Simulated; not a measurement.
# YOF (P4/nmm): the host for defect calculations, part 2 of 2

Aim: the runs on the perfect crystal YOF (P4/nmm) that a defect calculation needs first.

Plane-wave PAW DFT, LDA; relaxation of the host's cell and atoms (the session's first sound run).

So far. Step 3 (Dielectric tensors of the host): The principal values of the electronic dielectric tensor are 3.16, 3.64 and 3.64. The principal values of the static dielectric tensor are 9.05, 14.50 and 14.50.

## Step 5: Self-consistent run

This step: plane-wave PAW DFT, LDA; single point of the defect-free supercell, a test of its k-points.

System of this step: YOF (P4/nmm). The structure is tetragonal, space group P4/nmm (No. 129). The conventional cell has a = 3.771 Å, b = 3.771 Å, c = 5.355 Å, α = 90.00°, β = 90.00°, γ = 90.00°. Nearest to Y lie 4 O at 2.20 Å and 4 F at 2.43 Å. Nearest to O lie 4 Y at 2.20 Å. Nearest to F lie 4 Y at 2.43 Å. Farther neighbours and most contacts between anions are not listed.

Input file pristine.sampling/input.yaml:

```yaml
crystal:
  lattice:
    - [-3.7707265118, 3.7707265118, 5.3553277103]
    - [3.7707265118, -3.7707265118, 5.3553277103]
    - [3.7707265118, 3.7707265118, -5.3553277103]
  atoms:
    - { symbol: "Y", position: [0.3565836711, 0.1065836711, 0.75] }
    - { symbol: "Y", position: [0.3565836711, 0.6065836711, 0.25] }
    - { symbol: "Y", position: [0.8565836711, 0.1065836711, 0.25] }
    - { symbol: "Y", position: [0.8565836711, 0.6065836711, 0.75] }
    - { symbol: "Y", position: [0.3934163289, 0.1434163289, 0.25] }
    - { symbol: "Y", position: [0.3934163289, 0.6434163289, 0.75] }
    - { symbol: "Y", position: [0.8934163289, 0.1434163289, 0.75] }
    - { symbol: "Y", position: [0.8934163289, 0.6434163289, 0.25] }
    - { symbol: O, position: [0.25, 0.25, 0.0] }
    - { symbol: O, position: [0.25, 0.75, 0.5] }
    - { symbol: O, position: [0.75, 0.25, 0.5] }
    - { symbol: O, position: [0.75, 0.75, 0.0] }
    - { symbol: O, position: [0.0, 0.0, 0.5] }
    - { symbol: O, position: [0.0, 0.5, 0.0] }
    - { symbol: O, position: [0.5, 0.0, 0.0] }
    - { symbol: O, position: [0.5, 0.5, 0.5] }
    - { symbol: F, position: [0.25, 0.25, 0.5] }
    - { symbol: F, position: [0.25, 0.75, 0.0] }
    - { symbol: F, position: [0.75, 0.25, 0.0] }
    - { symbol: F, position: [0.75, 0.75, 0.5] }
    - { symbol: F, position: [0.0, 0.0, 0.0] }
    - { symbol: F, position: [0.0, 0.5, 0.5] }
    - { symbol: F, position: [0.5, 0.0, 0.5] }
    - { symbol: F, position: [0.5, 0.5, 0.0] }
basis:
  ecutwfc: 420
  xc_grid: 2
hamiltonian:
  xc: lda
kpoints:
  mp_grid: { grid: [1, 1, 1] }
scf:
  occupations: { method: fermi_dirac, width: 0.01 }
  max_iter: 80
```

The run is started by

```sh
$ dft run input.yaml --threads 4 --pin off --max-ram 7536MiB --backend cpu --events-out ev --progress --plain --runs-dir out
```

Numbers of over 12 decimals in the logs are rounded to 6 here.

Output:

```text
[...]
Crystal: 24 atoms, lattice volume = 304.576 Å³
Basis set: ecut = 420 eV, 5961 PW (Γ), exchange–correlation on 108×108×108 points (8 copies of the dense FFT grid, shifted against one another)
Bands: 120, of which v1, the nominal top of the filled ones, is band 96 counted from 1 (95 counted from 0)
Symmetry: 64 space group operations
[...]
k-points: 1
[...]
SCF iter   1: F=—  HF=-40808.551625 eV  |F-HF|=—  |Δ(HF+E_count)|=         —  Δρ=1.48e-2  dr2=4.84e-1  ethr=1.77e-3  ⟨swp⟩=6.0  Hψ=419  notcnv=0  defer=5
[...]
SCF iter   7: F=-40808.424008 eV  HF=-40808.424008 eV  |F-HF|=4.57e-8  |Δ(HF+E_count)|=   6.92e-7  Δρ=4.65e-6  dr2=7.11e-8  ethr=1.59e-10  ⟨swp⟩=2.0  Hψ=211  notcnv=0
SCF 1 converged in 7 iterations: F = -40808.424008 eV  dr2 = 7.11e-8
[...]
SCF converged after 7 iterations
Free energy (F): -40808.424008 eV
[...]
Internal energy: -40808.424008 eV  (E = F + TS)
E sigma→0 (E₀):  -40808.424008 eV
Fermi energy:    11.038996 eV
[...]
```

Wall time 0.72 s (4 threads of Intel Xeon Platinum 8488C (Sapphire Rapids), shared host); peak memory 0.53 GiB; 2.1 s of CPU time.

This step gave:

* energy over dense mesh: 0.06322 eV/atom

## Step 6: Defect free supercell relaxed from its symmetric sites

This cell, the one that will hold the defects, is built from the relaxed host. Its coarser k-points can move the atoms a little, so it is relaxed from the symmetric sites, as the reference for the test of stability.

This step: plane-wave PAW DFT, LDA; relaxation of the defect-free supercell from its symmetric sites.

pristine.symmetric/input.yaml, as its differences from pristine.sampling/input.yaml of step 5:

```diff
@@ -40 +40,12 @@
   max_iter: 80
+output:
+  forces: true
+relax:
+  f_tol: 0.01
+  max_steps: 60
+  escape_saddle: false
+checkpoint:
+  write: "../pristine.symmetric.run"
+  compress: false
+  write_wavefunctions: false
+  write_every: 100000
```

Output:

```text
[...]
Crystal: 24 atoms, lattice volume = 304.576 Å³
Basis set: ecut = 420 eV, 5961 PW (Γ), exchange–correlation on 108×108×108 points (8 copies of the dense FFT grid, shifted against one another)
Bands: 120, of which v1, the nominal top of the filled ones, is band 96 counted from 1 (95 counted from 0)
Symmetry: 64 space group operations
[...]
k-points: 1
[...]
SCF iter   1: F=—  HF=-40808.551625 eV  |F-HF|=—  |Δ(HF+E_count)|=         —  Δρ=1.48e-2  dr2=4.84e-1  ethr=1.77e-3  ⟨swp⟩=6.0  Hψ=419  notcnv=0  defer=5
[...]
SCF iter   6: F=-40808.424008 eV  HF=-40808.424007 eV  |F-HF|=6.20e-7  |Δ(HF+E_count)|=   1.77e-6  Δρ=1.98e-5  dr2=1.87e-6  ethr=1.30e-9  ⟨swp⟩=2.0  Hψ=436  notcnv=0
SCF 1 converged in 6 iterations: F = -40808.424008 eV  dr2 = 1.87e-6
[...]
relax step   1: F+E_penalty+E_count = -40808.42400799 eV  Δ(F+E_penalty+E_count) = +0.000e0 eV  max|allowed force component| = 1.873e-1 eV/Å  Δτ_max = 0.0000 Å  (6 SCF iters, dr2 threshold 2.50e-6 eV, accepted)
[...]
relax step   2: F+E_penalty+E_count = -40808.42723587 eV  Δ(F+E_penalty+E_count) = -3.228e-3 eV  max|allowed force component| = 1.116e-1 eV/Å  Δτ_max = 0.0107 Å  (5 SCF iters, dr2 threshold 2.19e-6 eV, accepted)
relax step   3: F+E_penalty+E_count = -40808.42901336 eV  Δ(F+E_penalty+E_count) = -1.777e-3 eV  max|allowed force component| = 1.322e-4 eV/Å  Δτ_max = 0.0040 Å  (5 SCF iters, dr2 threshold 7.79e-7 eV, accepted)
[...]
SCF iter   2: F=-40808.429013 eV  HF=-40808.429013 eV  |F-HF|=2.60e-9  |Δ(HF+E_count)|=   5.31e-9  Δρ=2.02e-6  dr2=2.19e-8  ethr=3.71e-11  ⟨swp⟩=3.0  Hψ=302  notcnv=0
SCF 4 converged in 2 iterations: F = -40808.429013 eV  dr2 = 2.19e-8
relax step   4: F+E_penalty+E_count = -40808.42901337 eV  Δ(F+E_penalty+E_count) = -1.491e-8 eV  max|allowed force component| = 1.297e-4 eV/Å  Δτ_max = 0.0000 Å  (2 SCF iters, accepted)
SCF converged after 2 iterations
Free energy (F): -40808.429013 eV
[...]
Internal energy: -40808.429013 eV  (E = F + TS)
E sigma→0 (E₀):  -40808.429013 eV
Fermi energy:    11.011838 eV
[...]
--- Forces (eV/Å), atoms counted from 1 ---
  atom   1  Y      0.00000000    -0.00000000     0.00012968
  atom   2  Y      0.00000000     0.00000000     0.00012968
  atom   3  Y      0.00000000     0.00000000     0.00012968
  atom   4  Y      0.00000000    -0.00000000     0.00012968
  atom   5  Y      0.00000000    -0.00000000    -0.00012968
  atom   6  Y      0.00000000    -0.00000000    -0.00012968
  atom   7  Y      0.00000000     0.00000000    -0.00012968
  atom   8  Y      0.00000000     0.00000000    -0.00012968
  atom   9  O     -0.00000000     0.00000000     0.00000000
  atom  10  O     -0.00000000    -0.00000000     0.00000000
  atom  11  O     -0.00000000     0.00000000    -0.00000000
  atom  12  O     -0.00000000    -0.00000000    -0.00000000
  atom  13  O     -0.00000000    -0.00000000    -0.00000000
  atom  14  O     -0.00000000     0.00000000    -0.00000000
  atom  15  O     -0.00000000     0.00000000    -0.00000000
  atom  16  O     -0.00000000     0.00000000     0.00000000
  atom  17  F      0.00000000     0.00000000     0.00000000
  atom  18  F      0.00000000     0.00000000     0.00000000
  atom  19  F      0.00000000    -0.00000000    -0.00000000
  atom  20  F      0.00000000     0.00000000     0.00000000
  atom  21  F      0.00000000    -0.00000000     0.00000000
  atom  22  F      0.00000000    -0.00000000     0.00000000
  atom  23  F      0.00000000    -0.00000000    -0.00000000
  atom  24  F      0.00000000    -0.00000000    -0.00000000
  max |Σ_I F_I| component: 1.63e-19 eV/Å
--- Relaxed structure (4 steps of the walk, 4 accepted, 0 SCFs on fresh bases) ---
  F+E_penalty+E_count = -40808.42901337 eV   max|allowed force component| = 1.297e-4 eV/Å
  atoms:
    - { symbol: Y, position: [0.355959, 0.105959, 0.75] }
    - { symbol: Y, position: [0.355959, 0.605959, 0.250000] }
    - { symbol: Y, position: [0.855959, 0.105959, 0.250000] }
    - { symbol: Y, position: [0.855959, 0.605959, 0.75] }
    - { symbol: Y, position: [0.394041, 0.144041, 0.250000] }
    - { symbol: Y, position: [0.394041, 0.644041, 0.75] }
    - { symbol: Y, position: [0.894041, 0.144041, 0.750000] }
    - { symbol: Y, position: [0.894041, 0.644041, 0.250000] }
    - { symbol: O, position: [0.250000, 0.250000, 0] }
    - { symbol: O, position: [0.250000, 0.75, 0.500000] }
    - { symbol: O, position: [0.75, 0.250000, 0.500000] }
    - { symbol: O, position: [0.75, 0.75, 0] }
    - { symbol: O, position: [0.0, 0.0, 0.500000] }
    - { symbol: O, position: [0.0, 0.500000, 0.0] }
    - { symbol: O, position: [0.500000, 0.0, 0.0] }
    - { symbol: O, position: [0.500000, 0.500000, 0.500000] }
    - { symbol: F, position: [0.250000, 0.250000, 0.500000] }
    - { symbol: F, position: [0.250000, 0.75, 0.0] }
    - { symbol: F, position: [0.75, 0.250000, 0.0] }
    - { symbol: F, position: [0.75, 0.75, 0.500000] }
    - { symbol: F, position: [0, 0, 0] }
    - { symbol: F, position: [0, 0.500000, 0.500000] }
    - { symbol: F, position: [0.500000, 0, 0.500000] }
    - { symbol: F, position: [0.500000, 0.500000, 0] }
```

Run time: 1.9 s. Hardware: 4 threads; peak memory 0.56 GiB; 5.8 s of CPU time.

The steps of the relaxation:

```csv
step,energy less that of the first step (eV),largest force component (eV/Å)
1,0.0000,0.1873
2,-0.0032,0.1116
3,-0.0050,0.0001
4,-0.0050,0.0001
```

The run keeps the 64 symmetry operations that it works with, so distortions that break them were not tested.

Final coordinates:

```xyz
24
Lattice="-3.7707 3.7707 5.3553 3.7707 -3.7707 5.3553 3.7707 3.7707 -5.3553" Properties=species:S:1:pos:R:3 pbc="T T T"
Y     1.8854    3.7707   -1.5428
Y     1.8854    0.0000    3.8126
Y    -1.8854    3.7707    3.8126
Y     1.8854    3.7707    3.8126
Y     0.0000    1.8854    1.5428
Y     3.7707    1.8854    1.5428
Y     0.0000    5.6561    1.5428
Y     0.0000    1.8854    6.8981
O     0.0000    0.0000    2.6777
O     3.7707    0.0000    2.6777
O     0.0000    3.7707    2.6777
O     0.0000    0.0000    8.0330
O     1.8854    1.8854   -2.6777
O     1.8854   -1.8854    2.6777
O    -1.8854    1.8854    2.6777
O     1.8854    1.8854    2.6777
F     1.8854    1.8854    0.0000
F     1.8854   -1.8854    5.3553
F    -1.8854    1.8854    5.3553
F     1.8854    1.8854    5.3553
F     0.0000    0.0000    0.0000
F     3.7707    0.0000    0.0000
F     0.0000    3.7707    0.0000
F     0.0000    0.0000    5.3553
```

The relaxation ends 0.2 meV an atom lower, with a largest force component of 1.3e-4 eV/Å.

## Step 7: Defect free supercell relaxed from displaced atoms

This step: plane-wave PAW DFT, LDA; relaxation of the defect-free supercell from random displacements, a test of the host's stability.

pristine.rattled/input.yaml, as its differences from pristine.symmetric/input.yaml of step 6:

```diff
@@ -44,6 +44,6 @@
   f_tol: 0.01
-  max_steps: 60
-  escape_saddle: false
+  max_steps: 120
+  random_displacement: { amplitude: 0.08, seed: 57 }
 checkpoint:
-  write: "../pristine.symmetric.run"
+  write: "../pristine.rattled.run"
   compress: false
```

Output:

```text
[...]
Crystal: 24 atoms, lattice volume = 304.576 Å³
Basis set: ecut = 420 eV, 5961 PW (Γ), exchange–correlation on 108×108×108 points (8 copies of the dense FFT grid, shifted against one another)
Bands: 120, of which v1, the nominal top of the filled ones, is band 96 counted from 1 (95 counted from 0)
Symmetry: 1 space group operations
k-points: 1
[...]
SCF iter   1: F=—  HF=-40807.737389 eV  |F-HF|=—  |Δ(HF+E_count)|=         —  Δρ=1.50e-2  dr2=4.96e-1  ethr=1.77e-3  ⟨swp⟩=5.0  Hψ=425  notcnv=0  defer=3
[...]
SCF iter   7: F=-40807.606408 eV  HF=-40807.606409 eV  |F-HF|=1.79e-6  |Δ(HF+E_count)|=   7.26e-7  Δρ=3.05e-5  dr2=2.26e-6  ethr=1.30e-9  ⟨swp⟩=4.0  Hψ=363  notcnv=0
SCF 1 converged in 7 iterations: F = -40807.606408 eV  dr2 = 2.26e-6
[...]
relax step   1: F+E_penalty+E_count = -40807.60640758 eV  Δ(F+E_penalty+E_count) = +0.000e0 eV  max|allowed force component| = 1.840e0 eV/Å  Δτ_max = 0.0000 Å  (7 SCF iters, dr2 threshold 2.50e-6 eV, accepted)
[...]
relax step   2: F+E_penalty+E_count = -40808.14844421 eV  Δ(F+E_penalty+E_count) = -5.420e-1 eV  max|allowed force component| = 7.856e-1 eV/Å  Δτ_max = 0.1526 Å  (6 SCF iters, dr2 threshold 1.00e-4 eV, accepted)
relax step   3: F+E_penalty+E_count = -40808.42885814 eV  Δ(F+E_penalty+E_count) = -2.804e-1 eV  max|allowed force component| = 1.547e-2 eV/Å  Δτ_max = 0.0882 Å  (6 SCF iters, dr2 threshold 3.86e-5 eV, accepted)
relax step   4: F+E_penalty+E_count = -40808.42885914 eV  Δ(F+E_penalty+E_count) = -1.005e-6 eV  max|allowed force component| = 1.526e-2 eV/Å  Δτ_max = 0.0000 Å  (4 SCF iters, accepted)
SCF iter   1: F=—  HF=-40808.429149 eV  |F-HF|=—  |Δ(HF+E_count)|=         —  Δρ=5.56e-4  dr2=4.09e-4  ethr=2.96e-6  ⟨swp⟩=2.0  Hψ=236  notcnv=0  defer=19
[...]
SCF iter   6: F=-40808.429005 eV  HF=-40808.429005 eV  |F-HF|=1.36e-8  |Δ(HF+E_count)|=   2.52e-8  Δρ=2.74e-6  dr2=1.69e-8  ethr=5.21e-11  ⟨swp⟩=4.0  Hψ=327  notcnv=0
SCF 5 converged in 6 iterations: F = -40808.429005 eV  dr2 = 1.69e-8
relax step   5: F+E_penalty+E_count = -40808.42900506 eV  Δ(F+E_penalty+E_count) = -1.459e-4 eV  max|allowed force component| = 7.589e-4 eV/Å  Δτ_max = 0.0059 Å  (6 SCF iters, accepted)
SCF converged after 6 iterations
Free energy (F): -40808.429005 eV
[...]
Internal energy: -40808.429005 eV  (E = F + TS)
E sigma→0 (E₀):  -40808.429005 eV
Fermi energy:    11.011834 eV
[...]
--- Forces (eV/Å), atoms counted from 1 ---
  atom   1  Y      0.00009505     0.00048832     0.00029106
  atom   2  Y      0.00031222     0.00013957     0.00012344
  atom   3  Y      0.00029084    -0.00017438     0.00020612
  atom   4  Y     -0.00004744    -0.00005168     0.00066190
  atom   5  Y     -0.00017841     0.00007604    -0.00007968
  atom   6  Y     -0.00015232     0.00026726    -0.00020567
  atom   7  Y     -0.00009985     0.00028742    -0.00021275
  atom   8  Y     -0.00010952    -0.00015643    -0.00006196
  atom   9  O     -0.00012252     0.00034327     0.00007260
  atom  10  O     -0.00006617    -0.00009306    -0.00015200
  atom  11  O      0.00010104     0.00001925     0.00037351
  atom  12  O     -0.00032067     0.00005075    -0.00019384
  atom  13  O      0.00009439     0.00003376    -0.00004114
  atom  14  O      0.00008335    -0.00010129    -0.00055058
  atom  15  O      0.00002254     0.00032770    -0.00006707
  atom  16  O     -0.00008395    -0.00012740     0.00005597
  atom  17  F     -0.00038962     0.00034142     0.00010882
  atom  18  F     -0.00001169    -0.00047078    -0.00003586
  atom  19  F      0.00004888    -0.00075522     0.00007171
  atom  20  F     -0.00011867     0.00039609     0.00012777
  atom  21  F      0.00031581     0.00006363    -0.00020927
  atom  22  F     -0.00001552    -0.00006881    -0.00000349
  atom  23  F     -0.00014742    -0.00036376    -0.00007499
  atom  24  F      0.00048648    -0.00038245    -0.00019454
  max |Σ_I F_I| component: 8.92e-5 eV/Å
--- Relaxed structure (5 steps of the walk, 5 accepted, 0 SCFs on fresh bases) ---
  F+E_penalty+E_count = -40808.42900506 eV   max|allowed force component| = 7.589e-4 eV/Å
  atoms:
    - { symbol: Y, position: [0.359140, 0.109375, 0.752066] }
    - { symbol: Y, position: [0.359153, 0.609371, 0.252071] }
    - { symbol: Y, position: [0.859146, 0.109371, 0.252072] }
    - { symbol: Y, position: [0.859141, 0.609370, 0.752071] }
    - { symbol: Y, position: [0.397223, 0.147455, 0.252069] }
    - { symbol: Y, position: [0.397226, 0.647464, 0.752076] }
    - { symbol: Y, position: [0.897224, 0.147459, 0.752073] }
    - { symbol: Y, position: [0.897234, 0.647454, 0.252076] }
    - { symbol: O, position: [0.253156, 0.253586, 0.002211] }
    - { symbol: O, position: [0.253223, 0.753250, 0.501934] }
    - { symbol: O, position: [0.753210, 0.253240, 0.501929] }
    - { symbol: O, position: [0.753161, 0.753589, 0.002218] }
    - { symbol: O, position: [0.003355, 0.003383, 0.502213] }
    - { symbol: O, position: [0.003030, 0.503452, 0.001934] }
    - { symbol: O, position: [0.503017, 0.003450, 0.001930] }
    - { symbol: O, position: [0.503354, 0.503385, 0.502216] }
    - { symbol: F, position: [0.252550, 0.253530, 0.501554] }
    - { symbol: F, position: [0.253856, 0.753312, 0.002628] }
    - { symbol: F, position: [0.753866, 0.253310, 0.002636] }
    - { symbol: F, position: [0.752552, 0.753519, 0.501544] }
    - { symbol: F, position: [0.003310, 0.002770, 0.001542] }
    - { symbol: F, position: [0.003097, 0.504058, 0.502621] }
    - { symbol: F, position: [0.503105, 0.004063, 0.502631] }
    - { symbol: F, position: [0.503327, 0.502767, 0.001551] }
```

The job ended after 3 s (4 threads; peak memory 0.57 GiB; 9.6 s of CPU time).

The steps of the relaxation:

```csv
step,energy less that of the first step (eV),largest force component (eV/Å)
1,0.0000,1.8395
2,-0.5420,0.7856
3,-0.8224,0.0155
4,-0.8225,0.0153
5,-0.8226,0.0008
```

Final coordinates:

```xyz
24
Lattice="-3.7707 3.7707 5.3553 3.7707 -3.7707 5.3553 3.7707 3.7707 -5.3553" Properties=species:S:1:pos:R:3 pbc="T T T"
Y     1.8940    3.7776   -1.5185
Y     1.8940    0.0070    3.8368
Y    -1.8767    3.7777    3.8368
Y     1.8940    3.7777    3.8368
Y     0.0087    1.8923    1.5670
Y     3.7795    1.8923    1.5670
Y     0.0087    5.6630    1.5670
Y     0.0087    1.8924    6.9224
O     0.0100    0.0067    2.7019
O     3.7781    0.0072    2.7020
O     0.0074    3.7779    2.7019
O     0.0100    0.0067    8.0573
O     1.8938    1.8936   -2.6534
O     1.8942   -1.8797    2.7020
O    -1.8765    1.8910    2.7020
O     1.8938    1.8936    2.7019
F     1.8949    1.8875    0.0242
F     1.8932   -1.8734    5.3796
F    -1.8775    1.8974    5.3796
F     1.8948    1.8875    5.3796
F     0.0038    0.0078    0.0243
F     3.7842    0.0063    0.0243
F     0.0135    3.7770    0.0243
F     0.0037    0.0080    5.3797
```

The relaxation ends 34 meV an atom lower than the displaced start, with a largest force component of 7.6e-4 eV/Å.

## Step 8: What came out

| Item | Value |
| --- | --- |
| primitive cell vectors, lengths | 3.771, 3.771, 5.355 Å |
| electronic dielectric constant | principal values (3.16, 3.64, 3.64) |
| static dielectric constant | principal values (9.05, 14.50, 14.50) |
| gap on the k-mesh of the response run (PBEsol) | 5.20 eV |
| supercell relaxed in its symmetry less the displaced and relaxed one | 0.000 eV |
| energy an atom at the zone centre alone less that on the dense mesh | 0.063 eV |

**Reading.** Step 6: First to last step the energy falls by 0.005 eV; the largest move, 0.007 Å, is that of Y4 and 7 other atoms alike. Step 7: The energy fell by 0.823 eV from the randomly displaced start; against the sites as typed, Y4 ends farthest off, by 0.01 Å, once the mean shift is taken out. The displaced cell ends within 0.01 eV of the symmetric one relaxed in its symmetry, so no lower structure shows in this supercell. The k-mesh can miss the band edges, so this gap is an upper bound at this level. All at zero temperature.

[Logs are printed without paths, hosts, clocks, repeated set-up lines and the standing remarks that a program may print on its own settings, such as how far it seeks lower states.]

[Hosts, paths, dates, database ids (printed as entryN), source tags and the programs' standing remarks are cut or masked in the printed files.]

[Runs of the host that timed out are not shown.]

[For some hosts the program warned that the k-mesh of the response run may be too coarse for force constants and the static dielectric constant; such warnings are not always shown.]
